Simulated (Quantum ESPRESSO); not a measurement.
# Bands by layer and vacuum level of the (110) face of bcc Na (6-atom slab), part 6 of 9

How far below the vacuum do the levels of the (110) face of bcc Na (6-atom slab) lie, and where along the normal do they sit?

Quantum ESPRESSO 7.5; DFT, PBEsol, plane waves, ultrasoft GBRV pseudopotentials, scalar-relativistic.

So far, work function, upper face (eV): step 5 (planar potential and vacuum level) 2.80; step 9 (before relaxation: planar potential) 2.82.

## (10) Projected DOS and spectra

projwfc.x splits the states by atom and shell, which the spectra need, since each shell has its own cross section.

Contents of projwfc.in:

```
&projwfc
  prefix = 'pes'
  outdir = './tmp'
  filpdos = 'pes'
  ngauss = 0
  degauss = 0.01102
  DeltaE = 0.05
  Emin = -30.07
  Emax = 11.93
/
```

Command:

```sh
OMP_NUM_THREADS=1 mpirun -n 4 projwfc.x -in projwfc.in > projwfc.out
```

What it wrote:

```text
[banner, memory and clock lines left out]
Program PROJWFC v.7.5 starts

          URL

     ./tmp/pes.save/

     IMPORTANT: XC functional enforced from input :
     Exchange-correlation= PBESOL
                           (   1   4  10   8   0   0   0)
     Any further DFT definition will be discarded
     Please, verify this is what you really want

     Gaussian broadening (read from input): ngauss,degauss=   0    0.011020

     Calling projwave ....
     one sub-group per band group will be used

     linear algebra parallelized on   4 procs

  Problem Sizes
  natomwfc =           30
  nx       =           15
  nbnd     =           41
  nkstot   =          164
  npwx     =         2677
  nkb      =           78

     Atomic states used for projection
     (read from pseudopotential files):

     state #   1: atom   1 (Na ), wfc  1 (l=0 m= 1)
     state #   2: atom   1 (Na ), wfc  2 (l=1 m= 1)
     state #   3: atom   1 (Na ), wfc  2 (l=1 m= 2)
     state #   4: atom   1 (Na ), wfc  2 (l=1 m= 3)
     state #   5: atom   1 (Na ), wfc  3 (l=0 m= 1)
     state #   6: atom   2 (Na ), wfc  1 (l=0 m= 1)
     state #   7: atom   2 (Na ), wfc  2 (l=1 m= 1)
     state #   8: atom   2 (Na ), wfc  2 (l=1 m= 2)
     state #   9: atom   2 (Na ), wfc  2 (l=1 m= 3)
     state #  10: atom   2 (Na ), wfc  3 (l=0 m= 1)
     state #  11: atom   3 (Na ), wfc  1 (l=0 m= 1)
     state #  12: atom   3 (Na ), wfc  2 (l=1 m= 1)
     state #  13: atom   3 (Na ), wfc  2 (l=1 m= 2)
     state #  14: atom   3 (Na ), wfc  2 (l=1 m= 3)
     state #  15: atom   3 (Na ), wfc  3 (l=0 m= 1)
     state #  16: atom   4 (Na ), wfc  1 (l=0 m= 1)
[...]
state #  23: atom   5 (Na ), wfc  2 (l=1 m= 2)
     state #  24: atom   5 (Na ), wfc  2 (l=1 m= 3)
     state #  25: atom   5 (Na ), wfc  3 (l=0 m= 1)
     state #  26: atom   6 (Na ), wfc  1 (l=0 m= 1)
     state #  27: atom   6 (Na ), wfc  2 (l=1 m= 1)
     state #  28: atom   6 (Na ), wfc  2 (l=1 m= 2)
     state #  29: atom   6 (Na ), wfc  2 (l=1 m= 3)
     state #  30: atom   6 (Na ), wfc  3 (l=0 m= 1)

 k =   0.0000000000  0.0000000000  0.0000000000
==== e(   1) =   -53.09339 eV ====
     psi = 0.496*[#   1]+0.496*[#  26]+0.003*[#   5]+0.003*[#  30]
    |psi|^2 = 1.000
==== e(   2) =   -53.09339 eV ====
     psi = 0.496*[#   1]+0.496*[#  26]+0.003*[#   5]+0.003*[#  30]
    |psi|^2 = 1.000
==== e(   3) =   -52.87527 eV ====
     psi = 0.495*[#   6]+0.495*[#  21]+0.003*[#  10]+0.003*[#  25]
    |psi|^2 = 1.000
==== e(   4) =   -52.87527 eV ====
     psi = 0.495*[#   6]+0.495*[#  21]+0.002*[#  10]+0.002*[#  25]+0.001*[#  15]
          +0.001*[#  20]
    |psi|^2 = 1.000
==== e(   5) =   -52.86722 eV ====
     psi = 0.493*[#  11]+0.493*[#  16]+0.006*[#  15]+0.006*[#  20]+0.001*[#   6]
          +0.001*[#  21]
    |psi|^2 = 1.000
==== e(   6) =   -52.86646 eV ====
     psi = 0.498*[#  11]+0.498*[#  16]+0.001*[#   6]+0.001*[#  10]+0.001*[#  21]
          +0.001*[#  25]
    |psi|^2 = 1.000
==== e(   7) =   -25.18746 eV ====
     psi = 0.499*[#   2]+0.499*[#  27]
    |psi|^2 = 1.000
==== e(   8) =   -25.18746 eV ====
     psi = 0.499*[#   2]+0.499*[#  27]
    |psi|^2 = 1.000
==== e(   9) =   -25.16167 eV ====
     psi = 0.333*[#   4]+0.333*[#  29]+0.167*[#   3]+0.167*[#  28]
    |psi|^2 = 1.000
==== e(  10) =   -25.16167 eV ====
     psi = 0.333*[#   4]+0.333*[#  29]+0.167*[#   3]+0.167*[#  28]
    |psi|^2 = 1.000
==== e(  11) =   -25.16071 eV ====
     psi = 0.333*[#   3]+0.333*[#  28]+0.167*[#   4]+0.167*[#  29]
    |psi|^2 = 1.000
==== e(  12) =   -25.16071 eV ====
     psi = 0.333*[#   3]+0.333*[#  28]+0.167*[#   4]+0.167*[#  29]
    |psi|^2 = 1.000
==== e(  13) =   -24.96629 eV ====
     psi = 0.268*[#   7]+0.268*[#  22]+0.232*[#  12]+0.232*[#  17]
    |psi|^2 = 1.000
==== e(  14) =   -24.96243 eV ====
     psi = 0.432*[#   7]+0.432*[#  22]+0.067*[#  12]+0.067*[#  17]
    |psi|^2 = 1.000
==== e(  15) =   -24.95321 eV ====
     psi = 0.292*[#   9]+0.292*[#  24]+0.146*[#   8]+0.146*[#  23]+0.041*[#  14]
          +0.041*[#  19]+0.021*[#  13]+0.021*[#  18]
    |psi|^2 = 1.000
==== e(  16) =   -24.95283 eV ====
     psi = 0.318*[#   9]+0.318*[#  24]+0.159*[#   8]+0.159*[#  23]+0.016*[#  14]
          +0.016*[#  19]+0.008*[#  13]+0.008*[#  18]
    |psi|^2 = 1.000
[...]
psi = 0.268*[#  12]+0.268*[#  17]+0.231*[#   7]+0.231*[#  22]
[...]
psi = 0.333*[#   8]+0.333*[#  23]+0.167*[#   9]+0.167*[#  24]
[...]
psi = 0.333*[#   8]+0.333*[#  23]+0.167*[#   9]+0.167*[#  24]
[...]
psi = 0.292*[#  14]+0.292*[#  19]+0.146*[#  13]+0.146*[#  18]+0.041*[#   9]
          +0.041*[#  24]+0.021*[#   8]+0.021*[#  23]
[...]
psi = 0.432*[#  12]+0.432*[#  17]+0.067*[#   7]+0.067*[#  22]
[...]
psi = 0.318*[#  14]+0.318*[#  19]+0.159*[#  13]+0.159*[#  18]+0.016*[#   9]
          +0.016*[#  24]+0.008*[#   8]+0.008*[#  23]
[...]
psi = 0.333*[#  13]+0.333*[#  18]+0.167*[#  14]+0.167*[#  19]
[...]
psi = 0.333*[#  13]+0.333*[#  18]+0.167*[#  14]+0.167*[#  19]
[...]
psi = 0.266*[#  15]+0.266*[#  20]+0.176*[#  10]+0.176*[#  25]+0.049*[#   5]
          +0.049*[#  30]+0.005*[#  11]+0.005*[#  16]+0.003*[#   6]+0.003*[#  21]

[...]
psi = 0.283*[#  10]+0.283*[#  25]+0.155*[#   5]+0.155*[#  30]+0.053*[#  15]
          +0.053*[#  20]+0.004*[#   6]+0.004*[#  21]+0.002*[#   1]+0.002*[#  26]

[...]
psi = 0.247*[#   5]+0.247*[#  30]+0.178*[#  15]+0.178*[#  20]+0.066*[#  10]
          +0.066*[#  25]+0.002*[#   1]+0.002*[#  26]+0.002*[#  11]+0.002*[#  16]

[...]
psi = 0.264*[#   5]+0.264*[#  30]+0.189*[#  15]+0.189*[#  20]+0.038*[#  10]
          +0.038*[#  25]+0.001*[#   1]+0.001*[#  26]
[...]
psi = 0.246*[#  10]+0.246*[#  25]+0.194*[#   5]+0.194*[#  30]+0.046*[#  15]
          +0.046*[#  20]
[...]
psi = 0.208*[#  15]+0.208*[#  20]+0.147*[#  10]+0.147*[#  25]+0.073*[#   5]
          +0.073*[#  30]
[...]
psi = 0.004*[#   5]+0.004*[#  30]
[...]
psi = 0.036*[#  15]+0.036*[#  20]+0.021*[#  10]+0.021*[#  25]+0.001*[#   5]
          +0.001*[#  30]
[...]
psi = 0.002*[#  10]+0.002*[#  25]
[...]
psi = 0.004*[#  15]+0.004*[#  20]+0.001*[#  10]+0.001*[#  25]
[...]
psi = 0.002*[#  10]+0.002*[#  25]
[...]
k =   0.0000000000  0.0589255651  0.0000000000
[...]
+0.001*[#  21]
[...]
psi = 0.499*[#   2]+0.499*[#  27]
[...]
psi = 0.499*[#   2]+0.499*[#  27]
[...]
psi = 0.499*[#   4]+0.499*[#  29]
[...]
psi = 0.499*[#   4]+0.499*[#  29]
[...]
psi = 0.499*[#   3]+0.499*[#  28]
[...]
+0.005*[#  24]
[...]
+0.010*[#  19]+0.002*[#  13]+0.002*[#  18]
[...]
+0.052*[#  23]+0.051*[#  12]+0.051*[#  17]+0.028*[#  14]+0.028*[#  19]
          +0.007*[#  13]+0.007*[#  18]
[...]
+0.033*[#  19]+0.012*[#  13]+0.012*[#  18]+0.004*[#  12]+0.004*[#  17]

[...]
+0.130*[#  22]+0.016*[#   8]+0.016*[#  23]+0.007*[#  14]+0.007*[#  19]

[...]
+0.032*[#  19]+0.008*[#  13]+0.008*[#  18]+0.003*[#   7]+0.003*[#  22]

[...]
+0.068*[#  18]+0.026*[#   7]+0.026*[#  22]+0.016*[#  12]+0.016*[#  17]
          +0.006*[#   9]+0.006*[#  24]
[...]
+0.005*[#   9]+0.005*[#  24]
[...]
+0.003*[#   8]+0.003*[#  23]
[...]
+0.002*[#  24]+0.001*[#   8]+0.001*[#  23]
[...]
k =   0.0000000000  0.1767766953  0.0000000000
[...]
+0.018*[#  24]+0.002*[#   8]+0.002*[#  23]
[...]
+0.005*[#  13]+0.005*[#  18]
[...]
+0.002*[#   7]+0.002*[#  22]
[...]
+0.001*[#  13]+0.001*[#  18]
[...]
+0.008*[#  22]+0.006*[#   9]+0.006*[#  24]
[...]
+0.002*[#   8]+0.002*[#  23]
[...]
+0.001*[#   9]+0.001*[#  24]
[...]
k =   0.0000000000  0.2357022604  0.0000000000
[...]
+0.089*[#  24]+0.003*[#   8]+0.003*[#  23]
[...]
+0.002*[#  12]+0.002*[#  17]
[...]
+0.003*[#  13]+0.003*[#  18]
[...]
+0.001*[#  12]+0.001*[#  17]
[...]
+0.012*[#  19]+0.002*[#   7]+0.002*[#  22]
[...]
+0.002*[#   8]+0.002*[#  23]
[...]
+0.067*[#  25]+0.001*[#   1]+0.001*[#  26]
[...]
k =   0.0000000000  0.2946278255  0.0000000000
[...]
+0.033*[#  22]+0.010*[#  14]+0.010*[#  19]
[...]
k =   0.0000000000  0.3535533906  0.0000000000
[...]
k =   0.0000000000  0.4124789558  0.0000000000
[...]
k =   0.0000000000  0.4714045209  0.0000000000
[...]
k =   0.0000000000 -0.5303300860  0.0000000000
[...]
k =   0.0555555556  0.0785674201  0.0000000000
[...]
k =   0.0555555556  0.1374929852  0.0000000000
[...]
k =   0.0555555556  0.1964185504  0.0000000000
[...]
k =   0.0555555556  0.2553441155  0.0000000000
[...]
k =   0.0555555556  0.3142696806  0.0000000000
[...]
k =   0.0555555556  0.3731952457  0.0000000000
[...]
+0.014*[#  18]+0.003*[#  12]+0.003*[#  17]
[...]
+0.006*[#  19]+0.001*[#   7]+0.001*[#  22]
[...]
[... cut ...]
[...]
k =   0.4444444444  0.3928371007  0.0000000000
[...]
psi = 0.500*[#   2]+0.500*[#  27]
[...]
+0.008*[#  24]+0.003*[#  13]+0.003*[#  18]
[...]
+0.002*[#   8]+0.002*[#  23]
[...]
+0.001*[#   7]+0.001*[#  22]
[...]
+0.001*[#   8]+0.001*[#  23]
[...]
+0.001*[#   7]+0.001*[#  22]
[...]
psi = 0.003*[#   5]+0.003*[#  30]
[...]
psi = 0.004*[#   5]+0.004*[#  30]
[...]
psi = 0.002*[#   5]+0.002*[#  30]
[...]
k =   0.4444444444  0.4517626658  0.0000000000
[...]
psi = 0.497*[#   6]+0.497*[#  21]+0.003*[#  10]+0.003*[#  25]
[...]
psi = 0.497*[#   6]+0.497*[#  21]+0.003*[#  10]+0.003*[#  25]
[...]
psi = 0.498*[#  11]+0.498*[#  16]+0.002*[#  15]+0.002*[#  20]
[...]
psi = 0.496*[#  11]+0.496*[#  16]+0.003*[#  15]+0.003*[#  20]
[...]
psi = 0.500*[#   2]+0.500*[#  27]
[...]
psi = 0.500*[#   2]+0.500*[#  27]
[...]
psi = 0.477*[#   3]+0.477*[#  28]+0.023*[#   4]+0.023*[#  29]
[...]
psi = 0.477*[#   3]+0.477*[#  28]+0.023*[#   4]+0.023*[#  29]
[...]
psi = 0.477*[#   4]+0.477*[#  29]+0.023*[#   3]+0.023*[#  28]
[...]
psi = 0.477*[#   4]+0.477*[#  29]+0.023*[#   3]+0.023*[#  28]
[...]
+0.003*[#  18]+0.002*[#  14]+0.002*[#  19]
[...]
+0.029*[#  17]+0.016*[#   7]+0.016*[#  22]
[...]
+0.042*[#  19]+0.032*[#   9]+0.032*[#  24]+0.017*[#  12]+0.017*[#  17]
          +0.003*[#   8]+0.003*[#  23]
[...]
+0.029*[#  17]+0.005*[#  14]+0.005*[#  19]+0.001*[#  13]+0.001*[#  18]

[...]
+0.099*[#  22]+0.028*[#  12]+0.028*[#  17]+0.003*[#  14]+0.003*[#  19]
          +0.003*[#   8]+0.003*[#  23]
[...]
+0.053*[#  18]+0.042*[#   9]+0.042*[#  24]+0.023*[#  12]+0.023*[#  17]

[...]
+0.098*[#  19]+0.021*[#   9]+0.021*[#  24]+0.004*[#  12]+0.004*[#  17]

[...]
+0.050*[#  24]+0.015*[#   8]+0.015*[#  23]+0.003*[#   7]+0.003*[#  22]

[...]
+0.008*[#  17]+0.001*[#   8]+0.001*[#  23]
[...]
+0.082*[#  22]+0.030*[#  13]+0.030*[#  18]+0.003*[#   9]+0.003*[#  24]
          +0.001*[#   8]+0.001*[#  23]
[...]
+0.015*[#  24]+0.011*[#   7]+0.011*[#  22]+0.007*[#  13]+0.007*[#  18]
          +0.006*[#   8]+0.006*[#  23]
[...]
+0.034*[#  30]+0.001*[#  11]+0.001*[#  16]
[...]
+0.037*[#  25]+0.001*[#   1]+0.001*[#  26]
[...]
psi = 0.107*[#  10]+0.107*[#  25]+0.097*[#   5]+0.097*[#  30]+0.019*[#  15]
          +0.019*[#  20]
[...]
psi = 0.051*[#   5]+0.051*[#  30]+0.032*[#  15]+0.032*[#  20]+0.009*[#  10]
          +0.009*[#  25]
[...]
psi = 0.020*[#  15]+0.020*[#  20]+0.011*[#  10]+0.011*[#  25]+0.002*[#   5]
          +0.002*[#  30]
    |psi|^2 = 0.067
==== e(  35) =     2.97380 eV ====
     psi = 0.001*[#   5]+0.001*[#  30]
    |psi|^2 = 0.004
==== e(  36) =     3.28577 eV ====
     psi = 0.036*[#  15]+0.036*[#  20]+0.025*[#   5]+0.025*[#  30]+0.024*[#  10]
          +0.024*[#  25]
    |psi|^2 = 0.170
==== e(  37) =     3.66640 eV ====
     psi = 0.057*[#  10]+0.057*[#  25]+0.042*[#   5]+0.042*[#  30]+0.009*[#  15]
          +0.009*[#  20]
    |psi|^2 = 0.217
==== e(  38) =     3.83000 eV ====
     psi = 0.052*[#   5]+0.052*[#  30]+0.035*[#  15]+0.035*[#  20]+0.011*[#  10]
          +0.011*[#  25]
    |psi|^2 = 0.198
==== e(  39) =     3.92748 eV ====
     psi = 0.004*[#   5]+0.004*[#  30]
    |psi|^2 = 0.009
==== e(  40) =     4.28798 eV ====
     psi = 0.017*[#  15]+0.017*[#  20]+0.011*[#   5]+0.011*[#  30]+0.010*[#  10]
          +0.010*[#  25]
    |psi|^2 = 0.076
==== e(  41) =     4.37633 eV ====
     psi = 0.040*[#   5]+0.040*[#  30]+0.026*[#  15]+0.026*[#  20]+0.006*[#  10]
          +0.006*[#  25]
    |psi|^2 = 0.144

 k =   0.4444444444  0.5106882309  0.0000000000
==== e(   1) =   -53.09218 eV ====
     psi = 0.497*[#   1]+0.497*[#  26]+0.003*[#   5]
```

The job ended after 3.9 s (4 MPI ranks of Arm Neoverse V1, shared host; 16 s of CPU time).

Numbers from this step:

| Quantity | Value |
| --- | --- |
| share of occupied states in no projected shell | 0.0051 of the occupied states in the window |
| DOS at the Fermi level | 3.255 states/eV/cell |

The DOS has structure finer than the step of the table below, so its rows give means over 1 eV, whole bins alone (the curve runs from -27.1 to 3.92 eV). Peaks (eV: height): total -24.9: 91.9; Na 3s -0.1: 2.91; Na 2p -24.9: 91.8.

* holds the states left over by the projection beside any projected weight of its own. DOS against E, zero at the Fermi level; means over each step; values in states/eV/cell:

| E (eV) | total | Na 3s | Na 3p* | Na 2p |
| --- | --- | --- | --- | --- |
| -26 | 0.00591 | 0 | 0 | 0.00592 |
| -25 | 36.0 | 0.0149 | 0 | 36.0 |
| -24 | 0.0227 | 8.6e-6 | 0 | 0.0227 |
| -23 | 0 | 0 | 0 | 0 |
| -22 | 0 | 0 | 0 | 0 |
| -21 | 0 | 0 | 0 | 0 |
| -20 | 0 | 0 | 0 | 0 |
| -19 | 0 | 0 | 0 | 0 |
| -18 | 0 | 0 | 0 | 0 |
| -17 | 0 | 0 | 0 | 0 |
| -16 | 0 | 0 | 0 | 0 |
| -15 | 0 | 0 | 0 | 0 |
| -14 | 0 | 0 | 0 | 0 |
| -13 | 0 | 0 | 0 | 0 |
| -12 | 0 | 0 | 0 | 0 |
| -11 | 0 | 0 | 0 | 0 |
| -10 | 0 | 0 | 0 | 0 |
| -9 | 0 | 0 | 0 | 0 |
| -8 | 0 | 0 | 0 | 0 |
| -7 | 0 | 0 | 0 | 0 |
| -6 | 0 | 0 | 0 | 0 |
| -5 | 0 | 0 | 0 | 0 |
| -4 | 0 | 0 | 0 | 0 |
| -3 | 0.466 | 0.465 | 0.00161 | 0 |
| -2 | 1.65 | 1.63 | 0.0184 | 0 |
| -1 | 2.44 | 2.35 | 0.0812 | 0 |
| 0 | 3.11 | 2.68 | 0.426 | 0 |
| 1 | 3.77 | 1.86 | 1.92 | 0 |
| 2 | 4.37 | 1.29 | 3.08 | 0 |
| 3 | 4.96 | 0.573 | 4.39 | 0 |

Maxima picked by a test of local sharpness, so broad peaks and shoulders can be missing; peaks within 0.45 eV of a curve's cut are left out. Valence peaks, by row:

| photon energy (eV) | binding energy (eV) | height (% of the maximum within 13 eV) | main shell | its share (%) |
| --- | --- | --- | --- | --- |
| 21.2 | 0.5522 | 100 | Na 3s | 97.49 |
| 40.8 | 25 | 5662 | Na 2p | 100 |
| 40.8 | 0.5522 | 100 | Na 3s | 86.52 |
| 150 | 25 | 13217 | Na 2p | 100 |
| 150 | 0.6022 | 100 | Na 3s | 74.1 |
| 1487 | 24.95 | 2136 | Na 2p | 99.99 |
| 1487 | 0.6022 | 100 | Na 3s | 95.79 |
| 9252 | 24.95 | 379.6 | Na 2p | 99.95 |
| 9252 | 0.6022 | 100 | Na 3s | 99.25 |

Spectra as before, but with a recipe of its own (widths, and in some runs the light), which changes peak heights and what is resolved: Gaussian 0.3 eV, Lorentzian 0.05 eV plus 0.08 times the binding energy, unpolarised light, analyser at 54.7°, emission 30° from the normal, Fermi edge at 300 K; some photon energies differ too.

Side by side:

| quantity | this run | base run | difference |
| --- | --- | --- | --- |
| DOS at the Fermi level (states/eV/cell) | 3.2552 | 3.2069 | 0.0483 |

(Continued in part 7 of 9.)

[Logs are printed without paths, hosts, clocks, repeated set-up lines and the standing remarks that a program may print on its own settings, such as how far it seeks lower states.]

[Hosts, paths, dates, database ids (printed as entryN), source tags and the programs' standing remarks are cut or masked in the printed files.]

[Maps of the electrostatic potential energy from the unnamed code leave out the sawtooth potential of an applied field or a dipole correction, so their vacuum need not be flat; work functions include it.]
